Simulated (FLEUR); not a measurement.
# MnSb: a list in the functional, part 3 of 3

Two starts of MnSb are run at each set of the functional. What moves?

FLEUR MaX-R8.1; several functionals; all-electron FLAPW, Dirac cores, scalar-relativistic bands.

So far, largest spin moment in the muffin-tin sphere (μB): step 2 (rung 1 (LDA (VWN)), start ferro ++, LDA LAPW, FLEUR) 3.36; step 6 (PBEsol LAPW) 3.48; step 7 (PBEsol LAPW, antiferromagnetic, start moments [3.5, -3.5, 0.0 …) 3.42; step 8 (revPBE LAPW) 3.53; step 9 (revPBE LAPW, antiferromagnetic, start moments [3.5, -3.5, 0.0 …) 3.48.

The database entry behind the starting cell differs from later determinations by our own check (a about 0.5 % long), so it need not match the best structure at ambient conditions.

## 10. Set 5 (Wu-Cohen GGA), start ferro ++

Level of this step: Wu-Cohen GGA; all-electron FLAPW, Dirac cores, scalar-relativistic bands (FLEUR).

File inp.xml:

```
<?xml version="1.0" encoding="UTF-8" standalone="no"?>
<fleurInput fleurInputVersion="0.39">
   <comment>
      MnSb
   </comment>
   <calculationSetup>
      <cutoffs Kmax="3.6" Gmax="10.8" GmaxXC="10.8" numbands="0"/>
      <scfLoop itmax="90" minDistance="0.00002" maxIterBroyd="15" imix="Anderson" alpha="0.05" precondParam="0.0" spinf="2.0" sdNocoIR="T"/>
      <coreElectrons ctail="T" frcor="F" kcrel="0" coretail_lmax="0"/>
      <xcFunctional name="wc" relativisticCorrections="F"/>
      <magnetism jspins="2"/>
      <soc l_soc="F" theta="0.0" phi="0.0" spav="F"/>
      <expertModes spex="0" secvar="F"/>
      <geometryOptimization l_f="F" forcealpha="1.0" forcemix="BFGS" epsdisp="0.00001" epsforce="0.00001"/>
      <ldaU l_linMix="F" mixParam="0.05" spinf="1.0"/>
   </calculationSetup>
   <cell>
      <bzIntegration valenceElectrons="60.0" mode="hist" fermiSmearingEnergy="0.00293995">
         <kPointListSelection listName="default-1"/>
         <xi:include xmlns:xi="http://www.w3.org/2001/XInclude" href="kpts.xml"> </xi:include>
      </bzIntegration>
      <xi:include xmlns:xi="http://www.w3.org/2001/XInclude" href="sym.xml"> </xi:include>
      <bulkLattice scale="1.0">
         <bravaisMatrix>
            <row-1>    7.8423634170900005     0.0000000000000000     0.0000000000000000</row-1>
            <row-2>   -3.9211817085450003     6.7916859448994336     0.0000000000000000</row-2>
            <row-3>    0.0000000000000000     0.0000000000000000    10.9226170001879996</row-3>
         </bravaisMatrix>
      </bulkLattice>
   </cell>
   <atomSpecies>
      <species name="Manganese 3.500" element="Mn" atomicNumber="25">
         <mtSphere radius="2.58" gridPoints="853" logIncrement="0.014"/>
         <atomicCutoffs lmax="10" lnonsphr="8"/>
         <electronConfig flipSpins="F">
            <coreConfig>(1s1/2) (2s1/2) (2p1/2) (2p3/2)</coreConfig>
            <valenceConfig>(3s1/2) (3p1/2) (3p3/2) (4s1/2) (3d3/2) (3d5/2)</valenceConfig>
            <stateOccupation state="(3d3/2)" spinUp="1.25" spinDown="0.75"/>
            <stateOccupation state="(3d5/2)" spinUp="3.0" spinDown="0.0"/>
         </electronConfig>
         <energyParameters s="4" p="4" d="3" f="4"/>
         <lo type="SCLO" l="0" n="3" eDeriv="0"/>
         <lo type="SCLO" l="1" n="3" eDeriv="0"/>
      </species>
      <species name="Antimony (Sb)" element="Sb" atomicNumber="51">
         <mtSphere radius="2.58" gridPoints="853" logIncrement="0.015"/>
         <atomicCutoffs lmax="10" lnonsphr="8"/>
         <electronConfig flipSpins="F">
            <coreConfig>(1s1/2) (2s1/2) (2p1/2) (2p3/2) (3s1/2) (3p1/2) (3p3/2) (4s1/2) (3d3/2) (3d5/2) (4p1/2) (4p3/2)</coreConfig>
            <valenceConfig>(5s1/2) (4d3/2) (4d5/2) (5p1/2) (5p3/2)</valenceConfig>
            <stateOccupation state="(5p1/2)" spinUp="0.500000" spinDown="0.500000"/>
            <stateOccupation state="(5p3/2)" spinUp="1.000000" spinDown="1.000000"/>
         </electronConfig>
         <energyParameters s="5" p="5" d="5" f="4"/>
         <lo type="SCLO" l="2" n="4" eDeriv="0"/>
      </species>
   </atomSpecies>
   <atomGroups>
      <atomGroup species="Manganese 3.500">
         <relPos label="                   1">.0000000000 .0000000000 .0000000000</relPos>
         <relPos label="                   2">.0000000000 .0000000000 1.000/2.000</relPos>
         <force calculate="T" relaxXYZ="TTT"/>
      </atomGroup>
      <atomGroup species="Antimony (Sb)">
         <relPos label="                   3">1.000/3.000 -1.000/3.000 1.000/4.000</relPos>
         <relPos label="                   4">-1.000/3.000 1.000/3.000 -1.000/4.000</relPos>
         <force calculate="T" relaxXYZ="TTT"/>
      </atomGroup>
   </atomGroups>
   <output dos="F" band="F" slice="F">
      <bandDOS minEnergy="-.5*Htr" maxEnergy="0.5*Htr" sigma="0.015" storeEVData="T"/>
      <plotting iplot="0" polar="F">
         <plot TwoD="T" vec1="  1.0  0.0  0.0" vec2="  0.0  1.0  0.0" vec3="  0.0  0.0  1.0" zero="  0.0  0.0  0.0" file="plot"/>
      </plotting>
      <moessbauerParams electricFieldGradient="F" isomerShift="F" coreHyperfine="F" valenceHyperfine="F"/>
   </output>
</fleurInput>
```

File crystal.txt:

```
MnSb
&input film=F cartesian=F /
4.15000000000  0.00000000000  0.00000000000
-2.07500000000  3.59400542570  0.00000000000
0.00000000000  0.00000000000  5.78000000000
1.8897261246
1.0 1.0 1.0

4
25 0.00000000000  0.00000000000  0.00000000000 : 3.500
25 0.00000000000  0.00000000000  0.50000000000 : 3.500
51 0.33333333333  0.66666666667  0.25000000000
51 0.66666666667  0.33333333333  0.75000000000

&kpt div1=8 div2=8 div3=8 gamma=T /
```

Command:

```
> OMP_NUM_THREADS=1 inpgen -f crystal.txt > inpgen.log  # inp.xml is then edited as shown
> OMP_NUM_THREADS=1 mpirun -n 8 fleur_MPI > fleur.log
```

Output:

```text
[banner, memory and clock lines left out]
Welcome to FLEUR        (www.flapw.de)
      MaX-Release 8.1          (www.max-centre.eu)

 ========== k-point set info ==========
 Selected k-point list: default-1
 k-point list type: mesh
 0 x 0 x 0
 Number of k points: 56

 [... set-up left out ...]
 Iteration:     1   Distance:       9.12155488 me/bohr^3
 Iteration:     2   Distance:       6.28456371 me/bohr^3
 Iteration:     3   Distance:       4.25492920 me/bohr^3
 Iteration:     4   Distance:       2.78719072 me/bohr^3
 Iteration:     5   Distance:       1.95011214 me/bohr^3
[...]
<sumOfEigenvalues value="    -9193.6947381068">
               <coreElectrons value="-9153.1734126829"/>
               <valenceElectrons value="-40.5213254239"/>
            </sumOfEigenvalues>
         [... left out ...]
            <freeEnergy value="-15282.3456296431"/>
            <extrapolationTo0K value="-15282.3447524197"/>
         </totalEnergy>
         <densityConvergence units="me/bohr^3">
            <chargeDensity spin="1" distance="0.0000115128"/>
            <chargeDensity spin="2" distance="0.0000141184"/>
            <overallChargeDensity distance="0.0000178161"/>
            <spinDensity distance="0.0000186101"/>
         </densityConvergence>
      </iteration>
```

Wall time 40 s (8 MPI ranks of Arm Neoverse V2, shared host); peak memory 0.51 GiB; 5.3 min of CPU time.

Read from the output:

```yaml
free_energy: -415853.8097 eV
program_s_band_gap_on_this_mesh_in_a_metal_only_a_level_spacing: 0.01827 eV
magnetization: 6.678 μB
final_state: ferromagnetic, with opposed induced moments
largest_moment: 3.469 μB
```

The largest moment moves by -0.06 μB from set 4, at 1.0 times its CPU time.

## 11. Set 5 (Wu-Cohen GGA), start antiferro +-

inp.xml, as its differences from that of step 10:

```diff
@@ -44,2 +44,15 @@
       </species>
+      <species name="Manganese -3.500" element="Mn" atomicNumber="25">
+         <mtSphere radius="2.58" gridPoints="853" logIncrement="0.014"/>
+         <atomicCutoffs lmax="10" lnonsphr="8"/>
+         <electronConfig flipSpins="F">
+            <coreConfig>(1s1/2) (2s1/2) (2p1/2) (2p3/2)</coreConfig>
+            <valenceConfig>(3s1/2) (3p1/2) (3p3/2) (4s1/2) (3d3/2) (3d5/2)</valenceConfig>
+            <stateOccupation state="(3d3/2)" spinUp="0.75" spinDown="1.25"/>
+            <stateOccupation state="(3d5/2)" spinUp="0.0" spinDown="3.0"/>
+         </electronConfig>
+         <energyParameters s="4" p="4" d="3" f="4"/>
+         <lo type="SCLO" l="0" n="3" eDeriv="0"/>
+         <lo type="SCLO" l="1" n="3" eDeriv="0"/>
+      </species>
       <species name="Antimony (Sb)" element="Sb" atomicNumber="51">
@@ -60,2 +73,5 @@
          <relPos label="                   1">.0000000000 .0000000000 .0000000000</relPos>
+         <force calculate="T" relaxXYZ="TTT"/>
+      </atomGroup>
+      <atomGroup species="Manganese -3.500">
          <relPos label="                   2">.0000000000 .0000000000 1.000/2.000</relPos>
```

crystal.txt, as its differences from that of step 10:

```diff
@@ -10,3 +10,3 @@
 25 0.00000000000  0.00000000000  0.00000000000 : 3.500
-25 0.00000000000  0.00000000000  0.50000000000 : 3.500
+25 0.00000000000  0.00000000000  0.50000000000 : -3.500
 51 0.33333333333  0.66666666667  0.25000000000
```

Output:

```text
[banner, memory and clock lines left out]
Welcome to FLEUR        (www.flapw.de)
      MaX-Release 8.1          (www.max-centre.eu)

 ========== k-point set info ==========
 Selected k-point list: default-1
 k-point list type: mesh
 0 x 0 x 0
 Number of k points: 72

 [... set-up left out ...]
 Iteration:     1   Distance:       9.12507866 me/bohr^3
 Iteration:     2   Distance:       6.14147693 me/bohr^3
 Iteration:     3   Distance:       4.11103600 me/bohr^3
 Iteration:     4   Distance:       2.80271630 me/bohr^3
 Iteration:     5   Distance:       1.89916895 me/bohr^3
[...]
<sumOfEigenvalues value="    -9193.7638153420">
               <coreElectrons value="-9153.2274770105"/>
               <valenceElectrons value="-40.5363383314"/>
            </sumOfEigenvalues>
         [... left out ...]
            <freeEnergy value="-15282.3379757130"/>
            <extrapolationTo0K value="-15282.3364844284"/>
         </totalEnergy>
         <densityConvergence units="me/bohr^3">
            <chargeDensity spin="1" distance="0.0000015593"/>
            <chargeDensity spin="2" distance="0.0000015736"/>
            <overallChargeDensity distance="0.0000026575"/>
            <spinDensity distance="0.0000016592"/>
         </densityConvergence>
      </iteration>
```

Elapsed: 63 s, on 8 MPI ranks; peak memory 0.63 GiB.

Read from the output:

```yaml
free_energy: -415853.6014 eV
magnetization: 0 μB
final_state: antiferromagnetic
largest_moment: 3.406 μB
```

This start lies +104.1 meV a seeded atom from the first, a change of -4.7 meV since set 4; its largest moment is 3.41 μB.

## 12. Set 6 (PW91), start ferro ++

inp.xml, as its differences from that of step 11:

```diff
@@ -9,3 +9,3 @@
       <coreElectrons ctail="T" frcor="F" kcrel="0" coretail_lmax="0"/>
-      <xcFunctional name="wc" relativisticCorrections="F"/>
+      <xcFunctional name="pw91" relativisticCorrections="F"/>
       <magnetism jspins="2"/>
@@ -44,15 +44,2 @@
       </species>
-      <species name="Manganese -3.500" element="Mn" atomicNumber="25">
-         <mtSphere radius="2.58" gridPoints="853" logIncrement="0.014"/>
-         <atomicCutoffs lmax="10" lnonsphr="8"/>
-         <electronConfig flipSpins="F">
-            <coreConfig>(1s1/2) (2s1/2) (2p1/2) (2p3/2)</coreConfig>
-            <valenceConfig>(3s1/2) (3p1/2) (3p3/2) (4s1/2) (3d3/2) (3d5/2)</valenceConfig>
-            <stateOccupation state="(3d3/2)" spinUp="0.75" spinDown="1.25"/>
-            <stateOccupation state="(3d5/2)" spinUp="0.0" spinDown="3.0"/>
-         </electronConfig>
-         <energyParameters s="4" p="4" d="3" f="4"/>
-         <lo type="SCLO" l="0" n="3" eDeriv="0"/>
-         <lo type="SCLO" l="1" n="3" eDeriv="0"/>
-      </species>
       <species name="Antimony (Sb)" element="Sb" atomicNumber="51">
@@ -73,5 +60,2 @@
          <relPos label="                   1">.0000000000 .0000000000 .0000000000</relPos>
-         <force calculate="T" relaxXYZ="TTT"/>
-      </atomGroup>
-      <atomGroup species="Manganese -3.500">
          <relPos label="                   2">.0000000000 .0000000000 1.000/2.000</relPos>
```

crystal.txt, as its differences from that of step 11:

```diff
@@ -10,3 +10,3 @@
 25 0.00000000000  0.00000000000  0.00000000000 : 3.500
-25 0.00000000000  0.00000000000  0.50000000000 : -3.500
+25 0.00000000000  0.00000000000  0.50000000000 : 3.500
 51 0.33333333333  0.66666666667  0.25000000000
```

Output:

```text
[banner, memory and clock lines left out]
Welcome to FLEUR        (www.flapw.de)
      MaX-Release 8.1          (www.max-centre.eu)

 ========== k-point set info ==========
 Selected k-point list: default-1
 k-point list type: mesh
 0 x 0 x 0
 Number of k points: 56

 [... set-up left out ...]
 Iteration:     1   Distance:       9.36860409 me/bohr^3
 Iteration:     2   Distance:       6.43951684 me/bohr^3
 Iteration:     3   Distance:       4.44717925 me/bohr^3
 Iteration:     4   Distance:       2.96634459 me/bohr^3
 Iteration:     5   Distance:       2.17422007 me/bohr^3
[...]
<sumOfEigenvalues value="    -9195.8868877261">
               <coreElectrons value="-9155.4720990187"/>
               <valenceElectrons value="-40.4147887074"/>
            </sumOfEigenvalues>
         [... left out ...]
            <freeEnergy value="-15287.1136682374"/>
            <extrapolationTo0K value="-15287.1128084207"/>
         </totalEnergy>
         <densityConvergence units="me/bohr^3">
            <chargeDensity spin="1" distance="0.0000022022"/>
            <chargeDensity spin="2" distance="0.0000025883"/>
            <overallChargeDensity distance="0.0000035285"/>
            <spinDensity distance="0.0000032631"/>
         </densityConvergence>
      </iteration>
```

The job ended after 45 s (8 MPI ranks; peak memory 0.52 GiB; 5.9 min of CPU time).

Read from the output:

- free energy: -415983.5546 eV
- program's band gap on this mesh (in a metal only a level spacing): 0.01836 eV
- magnetization: 6.693 μB
- final state: ferromagnetic, with opposed induced moments
- largest moment: 3.487 μB

The largest moment moves by +0.02 μB from set 5, at 1.1 times its CPU time.

## 13. Set 6 (PW91), start antiferro +-

inp.xml, as its differences from that of step 12:

```diff
@@ -44,2 +44,15 @@
       </species>
+      <species name="Manganese -3.500" element="Mn" atomicNumber="25">
+         <mtSphere radius="2.58" gridPoints="853" logIncrement="0.014"/>
+         <atomicCutoffs lmax="10" lnonsphr="8"/>
+         <electronConfig flipSpins="F">
+            <coreConfig>(1s1/2) (2s1/2) (2p1/2) (2p3/2)</coreConfig>
+            <valenceConfig>(3s1/2) (3p1/2) (3p3/2) (4s1/2) (3d3/2) (3d5/2)</valenceConfig>
+            <stateOccupation state="(3d3/2)" spinUp="0.75" spinDown="1.25"/>
+            <stateOccupation state="(3d5/2)" spinUp="0.0" spinDown="3.0"/>
+         </electronConfig>
+         <energyParameters s="4" p="4" d="3" f="4"/>
+         <lo type="SCLO" l="0" n="3" eDeriv="0"/>
+         <lo type="SCLO" l="1" n="3" eDeriv="0"/>
+      </species>
       <species name="Antimony (Sb)" element="Sb" atomicNumber="51">
@@ -60,2 +73,5 @@
          <relPos label="                   1">.0000000000 .0000000000 .0000000000</relPos>
+         <force calculate="T" relaxXYZ="TTT"/>
+      </atomGroup>
+      <atomGroup species="Manganese -3.500">
          <relPos label="                   2">.0000000000 .0000000000 1.000/2.000</relPos>
```

crystal.txt, as its differences from that of step 12:

```diff
@@ -10,3 +10,3 @@
 25 0.00000000000  0.00000000000  0.00000000000 : 3.500
-25 0.00000000000  0.00000000000  0.50000000000 : 3.500
+25 0.00000000000  0.00000000000  0.50000000000 : -3.500
 51 0.33333333333  0.66666666667  0.25000000000
```

Output:

```text
[banner, memory and clock lines left out]
Welcome to FLEUR        (www.flapw.de)
      MaX-Release 8.1          (www.max-centre.eu)

 ========== k-point set info ==========
 Selected k-point list: default-1
 k-point list type: mesh
 0 x 0 x 0
 Number of k points: 72

 [... set-up left out ...]
 Iteration:     1   Distance:       9.38368235 me/bohr^3
 Iteration:     2   Distance:       6.30755707 me/bohr^3
 Iteration:     3   Distance:       4.31618255 me/bohr^3
 Iteration:     4   Distance:       2.96051018 me/bohr^3
 Iteration:     5   Distance:       2.10853968 me/bohr^3
[...]
<sumOfEigenvalues value="    -9195.9444235045">
               <coreElectrons value="-9155.5204732530"/>
               <valenceElectrons value="-40.4239502515"/>
            </sumOfEigenvalues>
         [... left out ...]
            <freeEnergy value="-15287.1059781975"/>
            <extrapolationTo0K value="-15287.1045071509"/>
         </totalEnergy>
         <densityConvergence units="me/bohr^3">
            <chargeDensity spin="1" distance="0.0000099848"/>
            <chargeDensity spin="2" distance="0.0000112037"/>
            <overallChargeDensity distance="0.0000127990"/>
            <spinDensity distance="0.0000169299"/>
         </densityConvergence>
      </iteration>
```

Run time: 61 s. Hardware: 8 MPI ranks; peak memory 0.64 GiB; 8.1 min of CPU time.

Numbers from this step:

```yaml
free_energy: -415983.3454 eV
program_s_band_gap_on_this_mesh_in_a_metal_only_a_level_spacing: 5.45e-8 eV
magnetization: 0 μB
final_state: antiferromagnetic
largest_moment: 3.420 μB
```

This start lies +104.6 meV a seeded atom from the first, a change of +0.5 meV since set 5; its largest moment is 3.42 μB.

## 14. The sets together

List, by row:

```
set    functional  state from the first start  state from the second start  second less first (meV a seeded atom)  moment, first (μB)  moment, second (μB)  CPU time (s), all starts
   1     LDA (VWN)               ferromagnetic            antiferromagnetic                                  100.3               3.356                3.283                     696.6
   2           PBE               ferromagnetic            antiferromagnetic                                  106.3               3.493                3.429                     827.1
   3        PBEsol               ferromagnetic            antiferromagnetic                                  106.5               3.475                3.419                     762.7
   4        revPBE               ferromagnetic            antiferromagnetic                                  108.9               3.534                3.477                     815.7
   5  Wu-Cohen GGA               ferromagnetic            antiferromagnetic                                  104.1               3.469                3.406                     824.2
   6          PW91               ferromagnetic            antiferromagnetic                                  104.6               3.487                 3.42                     844.8
```

## 15. Outcome

| Property | Result |
| --- | --- |
| range of the moment in the table, first start | 3.36 to 3.53 μB |
| range of CPU time | 12 min to 14 min |
| range of the energy difference | 100 to 109 meV a seeded atom |

**Reading.** For the first start the functionals give moments from 3.36 to 3.53 μB and energy differences from 100 to 109 meV a seeded atom, so the choice is one of physics, not of convergence; all use the same cell, so differences in their own lattice constants don't enter. The first start ends lower on every set. Differences are of free energies, so a wide smearing enters them.

[Logs and program files are shortened in this print: banners, set-up blocks, solver, clock and traceback lines can be left out without a mark of their own.]

[Logs are printed without paths, hosts, clocks, repeated set-up lines and the standing remarks that a program may print on its own settings, such as how far it seeks lower states.]

[Hosts, paths, dates, database ids (printed as entryN), source tags and the programs' standing remarks are cut or masked in the printed files.]

[Where a cell is said to come from a database of computed structures, the database is the Materials Project.]
